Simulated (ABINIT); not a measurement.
BP (F-43m), treated twice.

```cif
data_structure
_symmetry_space_group_name_H-M 'P 1'
_symmetry_Int_Tables_number 1
_cell_length_a 3.2089
_cell_length_b 3.2089
_cell_length_c 3.2089
_cell_angle_alpha 60.000
_cell_angle_beta 60.000
_cell_angle_gamma 60.000
_cell_volume 23.36
loop_
_atom_site_label
_atom_site_type_symbol
_atom_site_fract_x
_atom_site_fract_y
_atom_site_fract_z
_atom_site_occupancy
B1 B 0.00000 0.00000 0.00000 1
P2 P 0.25000 0.25000 0.25000 1
```

The cell and positions come from the Crystallography Open Database and are kept as given unless a step says otherwise.

The first (ABINIT, G0W0 on PBE, norm-conserving files, 4×4×4 mesh, 111 bands, screening to 217.7 eV, Godby-Needs plasmon pole) moved the gap on the mesh from 1.35 eV to 2.03 eV.

Question: What gap does the second give (ABINIT, QSGW on PBE, norm-conserving files, 4×4×4 mesh, 111 bands, screening to 217.7 eV, Godby-Needs plasmon pole, carried to self-consistency)?

2.32 eV, that is +0.30 eV from the first. Updating levels and orbitals weakens the screening, and without vertex terms the gap overshoots.

A denser mesh or path gives a starting gap of 1.26 eV: the GW mesh misses a band edge, so its gaps are not the fundamental one.

The 4×4×4 mesh is coarse for this cell, which bears on the long-range parts of exchange and screening.

Measured cost of this study's runs, whether or not they are used above (ABINIT, PBE, BP, 2 atoms, cutoff 34 Ha), all on 8 MPI ranks of Intel Xeon Platinum 8259CL at 2.50GHz (Skylake/Cascade Lake), shared host:

| run | k-mesh | bands | screening cutoff | frequencies | runs | wall time |
| --- | --- | --- | --- | --- | --- | --- |
| SCF | 8×8×8 | – | – | – | 1 | 8.2 s |
| states at fixed density | 4×4×4 | 119 | – | – | 1 | 7 s |
| screening | 4×4×4 | 111 | 8 Ha | plasmon pole | 1 | 20 s |
| G0W0 self-energy | 4×4×4 | 111 | 8 Ha | plasmon pole | 1 | 8.6 s |
| QSGW self-energy, one cycle | 4×4×4 | 111 | 8 Ha | plasmon pole | 5 | 95 s to 1.9 min each |
| screening, one cycle | 4×4×4 | 111 | 8 Ha | plasmon pole | 8 | 3 to 12 s each |

Each time is that of one step. Some steps read the files of earlier runs, which need not all be listed here.

[Paths, hosts, dates, memory and timing lines, banners, echoed tables and standing remarks are left out of the program output.]

[Logs are printed without paths, hosts, clocks, repeated set-up lines and the standing remarks that a program may print on its own settings, such as how far it seeks lower states.]

[Runs of the session that timed out or met a known fault of the program may be left out.]

[Hosts, paths, dates, database ids (printed as entryN), source tags and the programs' standing remarks are cut or masked in the printed files.]

[G0W0 gaps are taken among the corrected bands and points alone; a level outside them can change the order at an edge.]

[Where the unnamed code stands beside ABINIT at settings called matched, ABINIT's density can come from a denser mesh and the files from another edition; pairs whose starting gaps differed by over 0.03 eV were left out, so agreement reads better than it is.]
